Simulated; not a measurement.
# Calculated records

```
! title: YbB2 (P6/mmm): phonons and vibrational spectra
! method: DFT PBEsol, scalar-relativistic, plane waves, PAW
! program: unnamed code
! settings of one run: cutoff 420 eV, 15×15×12 k-mesh, 3×3×4 q-mesh, Methfessel-Paxton occupations, smearing width 0.2 eV
! cost: 4 runs, 3.7 min in all on 8 threads of Intel Xeon Platinum 8488C (Sapphire Rapids), shared host (the runs of this entry)
! notes: The program’s warnings: phonon interpolation lacks quadrupole term. With no gap, or one that is small against the smearing, the frequencies hang on the k mesh and the smearing, most of all near Kohn anomalies. The phonon runs are without spin polarisation, although Yb often carries a moment. The 4f shell is treated without a U, so valence and screening may be off. Spin-orbit coupling is left out, which can matter for the heavy elements here. These are harmonic frequencies at zero temperature: anharmonic shifts, linewidths and thermal expansion are left out.
! space group after relaxation (within 0.01 Å): P6/mmm
! volume per atom: 11.2 Å³
! electronic character: no gap on this mesh
! highest optical mode at the zone centre (no LO-TO term): 585 cm⁻¹
! lowest optical zone-centre mode: 283 cm⁻¹
! lowest mode on the q mesh (acoustic modes at Γ apart): 78.5 cm⁻¹
! highest frequency on the path or at a solved wavevector: 659 cm⁻¹
! zero-point energy per atom: 71.7 meV
! heat capacity at 300 K: 18.3 J/(mol atoms K)
! vibrational entropy at 300 K: 18.8 J/(mol atoms K)
! Debye temperature (second moment): 809 K
! imaginary modes on the 3×3×4 q mesh: none
CELL_PARAMETERS angstrom
3.19655 0.00000 0.00000
-1.59828 2.76830 0.00000
0.00000 0.00000 3.78772
ATOMIC_POSITIONS crystal
Yb 0.00000 0.00000 0.00000
B 0.33333 0.66667 0.50000
B 0.66667 0.33333 0.50000
```

[Logs are printed without paths, hosts, clocks, repeated set-up lines and the standing remarks that a program may print on its own settings, such as how far it seeks lower states.]

[Hosts, paths, dates, database ids (printed as entryN), source tags and the programs' standing remarks are cut or masked in the printed files.]
